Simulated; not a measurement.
**KNiF3: parallel and opposed starts**

Does KNiF3 prefer parallel or opposed moments?

Method: PBEsol with U = 6 eV on Ni d; plane-wave spin-polarised DFT, collinear, PAW, self-consistent single point; PAW set soft_1.

Report form: the programs' logs are mostly left out.

The database entry behind the starting cell differs from later determinations by our own check (about 0.35 % short), so it need not match the best structure at ambient conditions.

## Step 1: Starting point

Symmetry: Pm-3m, No. 221, cubic system. Conventional cell: a = 4.000 Å, b = 4.000 Å, c = 4.000 Å, α = 90.00°, β = 90.00°, γ = 90.00°. Nearest to K lie 12 F at 2.83 Å. Nearest to Ni lie 6 F at 2.00 Å. F has 2 Ni at 2.00 Å and 4 K at 2.83 Å nearest. Farther neighbours and most contacts between anions are not listed.

As a file:

```cif
data_structure
_symmetry_space_group_name_H-M 'P 1'
_symmetry_Int_Tables_number 1
_cell_length_a 4.0000
_cell_length_b 4.0000
_cell_length_c 4.0000
_cell_angle_alpha 90.000
_cell_angle_beta 90.000
_cell_angle_gamma 90.000
_cell_volume 64.00
loop_
_atom_site_label
_atom_site_type_symbol
_atom_site_fract_x
_atom_site_fract_y
_atom_site_fract_z
_atom_site_occupancy
K1 K 0.00000 0.00000 0.00000 1
Ni2 Ni 0.50000 0.50000 0.50000 1
F3 F 0.50000 0.50000 0.00000 1
F4 F 0.00000 0.50000 0.50000 1
F5 F 0.50000 0.00000 0.50000 1
```

## Step 2: Start 1: ferro +

The first start has every moment pointing the same way.

input.yaml

```yaml
crystal:
  lattice:
    - [4.0, 0.0, 0.0]
    - [0.0, 4.0, 0.0]
    - [0.0, 0.0, 4.0]
  atoms:
    - { symbol: K, position: [0.0, 0.0, 0.0] }
    - { symbol: Ni, position: [0.5, 0.5, 0.5], spin: 2.0 }
    - { symbol: F, position: [0.5, 0.5, 0.0] }
    - { symbol: F, position: [0.0, 0.5, 0.5] }
    - { symbol: F, position: [0.5, 0.0, 0.5] }
magnetization:
  spin_polarized: true
kpoints:
  mp_grid: { grid: [8, 8, 8] }
hamiltonian:
  xc: pbesol
  hubbard:
    sites: [{ species: Ni, l: d, u_eff: 6.0 }]
    projectors: ortho-atomic
  pseudopotentials: { kind: paw, paw: { folder: soft_1 }, xc_functional: pbe }
scf:
  occupations: { method: fermi_dirac, width: 0.05 }
checkpoint:
  write: ground.run
  compress: false
  write_wavefunctions: false
  write_every: 100000
```

The run is started by

```
$ dft run input.yaml --threads 4 --pin off --max-ram 8192MiB --backend cpu --events-out ev --progress --plain --runs-dir out
```

Wall time 4.2 s (4 threads of Intel Xeon Platinum 8488C (Sapphire Rapids), shared host); peak memory 0.89 GiB.

Site moment by atom:

| atom | site moment (μB) |
| --- | --- |
| K1 | 0.00 |
| Ni2 | 1.76 |
| F3 | 0.05 |
| F4 | 0.05 |
| F5 | 0.05 |

The run ends ferromagnetic, with moments up to 1.76 μB.

## Step 3: Start 2: antiferro q=(1/2,1/2,1/2) +−

Wavevectors q are in fractions of the reciprocal vectors of the first cell as typed.

Opposed moments come next; the k mesh has the same density, so that energies compare.

The shells start from the occupation matrices of the lowest run so far, in the hope that the orders share one orbital state.

The cell is doubled to 10 atoms to hold this order.

input.yaml

```yaml
crystal:
  lattice:
    - [8.0, 0.0, 0.0]
    - [4.0, 4.0, 0.0]
    - [4.0, 0.0, 4.0]
  atoms:
    - { symbol: K, position: [0.0, 0.0, 0.0] }
    - { symbol: K, position: [0.5, 0.0, 0.0] }
    - { symbol: Ni, position: [0.75, 0.5, 0.5], spin: 2.0 }
    - { symbol: Ni, position: [0.25, 0.5, 0.5], spin: -2.0 }
    - { symbol: F, position: [0.0, 0.5, 0.0] }
    - { symbol: F, position: [0.5, 0.5, 0.0] }
    - { symbol: F, position: [0.5, 0.5, 0.5] }
    - { symbol: F, position: [0.0, 0.5, 0.5] }
    - { symbol: F, position: [0.0, 0.0, 0.5] }
    - { symbol: F, position: [0.5, 0.0, 0.5] }
magnetization:
  spin_polarized: true
kpoints:
  mp_grid: { grid: [4, 8, 8] }
hamiltonian:
  xc: pbesol
  hubbard:
    occupation_matrices:
      a1_more:
        matrix:
          - [0.9976, 0.0, 0.0, 0.0, 0.0]
          - [0.0, 0.998, 0.0, 0.0, 0.0]
          - [0.0, 0.0, 0.998, 0.0, 0.0]
          - [0.0, 0.0, 0.0, 0.9976, 0.0]
          - [0.0, 0.0, 0.0, 0.0, 0.998]
      a1_less:
        matrix:
          - [0.111, 0.0, 0.0, 0.0, 0.0]
          - [0.0, 0.998, 0.0, 0.0, 0.0]
          - [0.0, 0.0, 0.998, 0.0, 0.0]
          - [0.0, 0.0, 0.0, 0.111, 0.0]
          - [0.0, 0.0, 0.0, 0.0, 0.998]
    sites:
      - { site: 2, l: d, u_eff: 6.0, starting_ns: [{ spin: up, occupation_matrix: a1_more }, { spin: down, occupation_matrix: a1_less }] }
      - { site: 3, l: d, u_eff: 6.0, starting_ns: [{ spin: up, occupation_matrix: a1_less }, { spin: down, occupation_matrix: a1_more }] }
    projectors: ortho-atomic
  pseudopotentials: { kind: paw, paw: { folder: soft_1 }, xc_functional: pbe }
scf:
  occupations: { method: fermi_dirac, width: 0.05 }
  lower_state_search: "off"
checkpoint:
  write: ground.run
  compress: false
  write_wavefunctions: false
  write_every: 100000
```

The job ended after 2.5 s (4 threads; peak memory 0.7 GiB; 9 s of CPU time).

Site moment by atom:

| atom | site moment (μB) |
| --- | --- |
| K1 | 0.00 |
| K2 | 0.00 |
| Ni3 | 1.72 |
| Ni4 | -1.72 |
| F5 | 0.00 |
| F6 | 0.00 |
| F7 | 0.00 |
| F8 | 0.00 |
| F9 | 0.00 |
| F10 | 0.00 |

The run ends antiferromagnetic, with moments up to 1.72 μB, 14.6 meV an atom below the first run in free energy.

## Step 4: Order 3, typed as antiferro q=(0,0,1/2) +−

The density is converged from the given moments; the state reached depends on that start.

To compare like with like, the orbital state of the lowest run so far is carried over.

This order needs a doubled cell of 10 atoms.

This run holds the same structure in another cell (a 8.000 → 4.000 Å, b 5.657 → 4.000 Å, c 5.657 → 8.000 Å, α 60.0 → 90.0°, β 45.0 → 90.0°, γ 45.0 → 90.0°).

input.yaml

```yaml
crystal:
  lattice:
    - [4.0, 0.0, 0.0]
    - [0.0, 4.0, 0.0]
    - [0.0, 0.0, 8.0]
  atoms:
    - { symbol: K, position: [0.0, 0.0, 0.0] }
    - { symbol: K, position: [0.0, 0.0, 0.5] }
    - { symbol: Ni, position: [0.5, 0.5, 0.25], spin: 2.0 }
    - { symbol: Ni, position: [0.5, 0.5, 0.75], spin: -2.0 }
    - { symbol: F, position: [0.5, 0.5, 0.0] }
    - { symbol: F, position: [0.5, 0.5, 0.5] }
    - { symbol: F, position: [0.0, 0.5, 0.25] }
    - { symbol: F, position: [0.0, 0.5, 0.75] }
    - { symbol: F, position: [0.5, 0.0, 0.25] }
    - { symbol: F, position: [0.5, 0.0, 0.75] }
magnetization:
  spin_polarized: true
kpoints:
  mp_grid: { grid: [8, 8, 4] }
hamiltonian:
  xc: pbesol
  hubbard:
    occupation_matrices:
      a1_more:
        matrix:
          - [0.9956, 0.0, 0.0, 0.0, 0.0]
          - [0.0, 0.998, 0.0, 0.0, 0.0]
          - [0.0, 0.0, 0.998, 0.0, 0.0]
          - [0.0, 0.0, 0.0, 0.9956, 0.0]
          - [0.0, 0.0, 0.0, 0.0, 0.998]
      a1_less:
        matrix:
          - [0.1258, 0.0, 0.0, 0.0, 0.0]
          - [0.0, 0.998, 0.0, 0.0, 0.0]
          - [0.0, 0.0, 0.998, 0.0, 0.0]
          - [0.0, 0.0, 0.0, 0.1258, 0.0]
          - [0.0, 0.0, 0.0, 0.0, 0.998]
    sites:
      - { site: 2, l: d, u_eff: 6.0, starting_ns: [{ spin: up, occupation_matrix: a1_more }, { spin: down, occupation_matrix: a1_less }] }
      - { site: 3, l: d, u_eff: 6.0, starting_ns: [{ spin: up, occupation_matrix: a1_less }, { spin: down, occupation_matrix: a1_more }] }
    projectors: ortho-atomic
  pseudopotentials: { kind: paw, paw: { folder: soft_1 }, xc_functional: pbe }
scf:
  occupations: { method: fermi_dirac, width: 0.05 }
  lower_state_search: "off"
checkpoint:
  write: ground.run
  compress: false
  write_wavefunctions: false
  write_every: 100000
```

The job ended after 6.8 s (4 threads; peak memory 0.89 GiB; 26 s of CPU time).

Site moment by atom:

| atom | site moment (μB) |
| --- | --- |
| K1 | 0.00 |
| K2 | 0.00 |
| Ni3 | 1.75 |
| Ni4 | -1.75 |
| F5 | 0.00 |
| F6 | 0.00 |
| F7 | 0.05 |
| F8 | -0.05 |
| F9 | 0.05 |
| F10 | -0.05 |

The run ends antiferromagnetic, with moments up to 1.75 μB, 5.26 meV an atom below the first run in free energy.

## Step 5: Start 4: antiferro q=(0,1/2,1/2) +−

The shells start from the occupation matrices of the lowest run so far, in the hope that the orders share one orbital state.

The cell is doubled to 10 atoms to hold this order.

This run holds the same structure in another cell (b 4.000 → 8.000 Å, c 8.000 → 5.657 Å, α 90.0 → 45.0°).

input.yaml, the sections that differ from step 4:

```yaml
crystal:
  lattice:
    - [4.0, 0.0, 0.0]
    - [0.0, 8.0, 0.0]
    - [0.0, 4.0, 4.0]
  atoms:
    - { symbol: K, position: [0.0, 0.0, 0.0] }
    - { symbol: K, position: [0.0, 0.5, 0.0] }
    - { symbol: Ni, position: [0.5, 0.0, 0.5], spin: 2.0 }
    - { symbol: Ni, position: [0.5, 0.5, 0.5], spin: -2.0 }
    - { symbol: F, position: [0.5, 0.25, 0.0] }
    - { symbol: F, position: [0.5, 0.75, 0.0] }
    - { symbol: F, position: [0.0, 0.0, 0.5] }
    - { symbol: F, position: [0.0, 0.5, 0.5] }
    - { symbol: F, position: [0.5, 0.75, 0.5] }
    - { symbol: F, position: [0.5, 0.25, 0.5] }
kpoints:
  mp_grid: { grid: [8, 4, 8] }
# magnetization, hamiltonian, scf, checkpoint: as in step 4
```

It took 6.9 s on 4 threads; peak memory 0.91 GiB; 26 s of CPU time.

The run ends antiferromagnetic, with moments up to 1.73 μB, 10.1 meV an atom below the first run in free energy.

## Step 6: Run 5 (ferro +)

An open shell under U can end in several orbital states, so this order is run again from the occupation matrices of the lowest run so far.

input.yaml

```yaml
crystal:
  lattice:
    - [4.0, 0.0, 0.0]
    - [0.0, 4.0, 0.0]
    - [0.0, 0.0, 4.0]
  atoms:
    - { symbol: K, position: [0.0, 0.0, 0.0] }
    - { symbol: Ni, position: [0.5, 0.5, 0.5], spin: 2.0 }
    - { symbol: F, position: [0.5, 0.5, 0.0] }
    - { symbol: F, position: [0.0, 0.5, 0.5] }
    - { symbol: F, position: [0.5, 0.0, 0.5] }
magnetization:
  spin_polarized: true
kpoints:
  mp_grid: { grid: [8, 8, 8] }
hamiltonian:
  xc: pbesol
  hubbard:
    occupation_matrices:
      a1_more:
        matrix:
          - [0.9956, 0.0, 0.0, 0.0, 0.0]
          - [0.0, 0.998, 0.0, 0.0, 0.0]
          - [0.0, 0.0, 0.998, 0.0, 0.0]
          - [0.0, 0.0, 0.0, 0.9956, 0.0]
          - [0.0, 0.0, 0.0, 0.0, 0.998]
      a1_less:
        matrix:
          - [0.1258, 0.0, 0.0, 0.0, 0.0]
          - [0.0, 0.998, 0.0, 0.0, 0.0]
          - [0.0, 0.0, 0.998, 0.0, 0.0]
          - [0.0, 0.0, 0.0, 0.1258, 0.0]
          - [0.0, 0.0, 0.0, 0.0, 0.998]
    sites:
      - { site: 1, l: d, u_eff: 6.0, starting_ns: [{ spin: up, occupation_matrix: a1_more }, { spin: down, occupation_matrix: a1_less }] }
    projectors: ortho-atomic
  pseudopotentials: { kind: paw, paw: { folder: soft_1 }, xc_functional: pbe }
scf:
  occupations: { method: fermi_dirac, width: 0.05 }
  lower_state_search: "off"
checkpoint:
  write: ground.run
  compress: false
  write_wavefunctions: false
  write_every: 100000
```

It took 2.1 s on 4 threads; peak memory 0.47 GiB; 7.6 s of CPU time.

The run ends ferromagnetic, with moments up to 1.76 μB.

It ends on the same state as the earlier run of this order.

## Step 7: Ranking

Lowest of the starts tried; no proof of the ground state. Ranking, by row:

| typed order | final state | order kept | energy over the lowest (meV an atom) | energy (meV a magnetic atom) | largest moment (μB) | net moment (μB a cell) | atoms |
| --- | --- | --- | --- | --- | --- | --- | --- |
| antiferro q=(1/2,1/2,1/2) +- | antiferromagnetic | yes | 0 | 0 | 1.72 | 0 | 10 |
| antiferro q=(0,1/2,1/2) +- | antiferromagnetic | yes | 4.493 | 22.46 | 1.732 | 0 | 10 |
| antiferro q=(0,0,1/2) +- | antiferromagnetic | yes | 9.308 | 46.54 | 1.745 | 0 | 10 |
| ferro + | ferromagnetic | yes | 14.57 | 72.85 | 1.759 | 2 | 5 |

## Step 8: Check by the couplings

Couplings from a run on the lowest state (constrained moments), the nearest shells, then any above a tenth of the largest J:

| pair | distance (Å) | mean J (meV) | range within the shell (meV) |
| --- | --- | --- | --- |
| Ni–Ni | 4.00 | -5.87 | 0 |
| Ni–Ni | 5.66 | -0.0993 | 0 |
| Ni–Ni | 6.93 | -0.00281 | 0 |
| Ni–Ni | 8.00 | 0.0682 | 0 |
| Ni–Ni | 8.94 | 0.00104 | 0 |
| Ni–Ni | 9.80 | 1.0e-5 | 0 |

With E = −Σ J e·e over ordered pairs, summed pair by pair out to 11.31 Å, the orders cost (meV a magnetic atom):

| typed order | self-consistent | from the couplings |
| --- | --- | --- |
| antiferro q=(1/2,1/2,1/2) +- | 0.0 | 0.0 |
| antiferro q=(0,1/2,1/2) +- | 22.5 | 21.9 |
| antiferro q=(0,0,1/2) +- | 46.5 | 45.4 |
| ferro + | 72.8 | 70.5 |

## Step 9: Summary of results

| Quantity | Value |
| --- | --- |
| lowest state found | antiferromagnetic (typed antiferro q=(1/2,1/2,1/2) +−) |
| largest site moment in that state | 1.72 μB |
| net moment a cell in that state | 0 μB |
| next state | antiferromagnetic, 22.5 meV a magnetic atom higher |

**Reading.** Of the runs that finished, the antiferromagnetic state from the start «antiferro q=(1/2,1/2,1/2) +−» lies lowest, with moments up to 1.72 μB, 22 meV a magnetic atom below the next, another antiferromagnetic state. The moments on Ni change by no more than 3 % between the orders, so they keep their size. The couplings rank the orders as the self-consistent runs do; the largest miss is 2.37 meV, on an order at 72.8 meV.

**Limits.** Only 4 distinct collinear end states were compared; further patterns, canted and longer-period orders are not in the ranking. The cell is a database entry; whether it is the phase that this substance takes at low temperature was not checked, so the results belong to this structure alone. The program's own search for lower states was off in the run that this rests on.

[Logs and program files are shortened in this print: banners, set-up blocks, solver, clock and traceback lines can be left out without a mark of their own.]

[Logs are printed without paths, hosts, clocks, repeated set-up lines and the standing remarks that a program may print on its own settings, such as how far it seeks lower states.]

[Hosts, paths, dates, database ids (printed as entryN), source tags and the programs' standing remarks are cut or masked in the printed files.]

[Where a cell is said to come from a database of computed structures, the database is the Materials Project.]
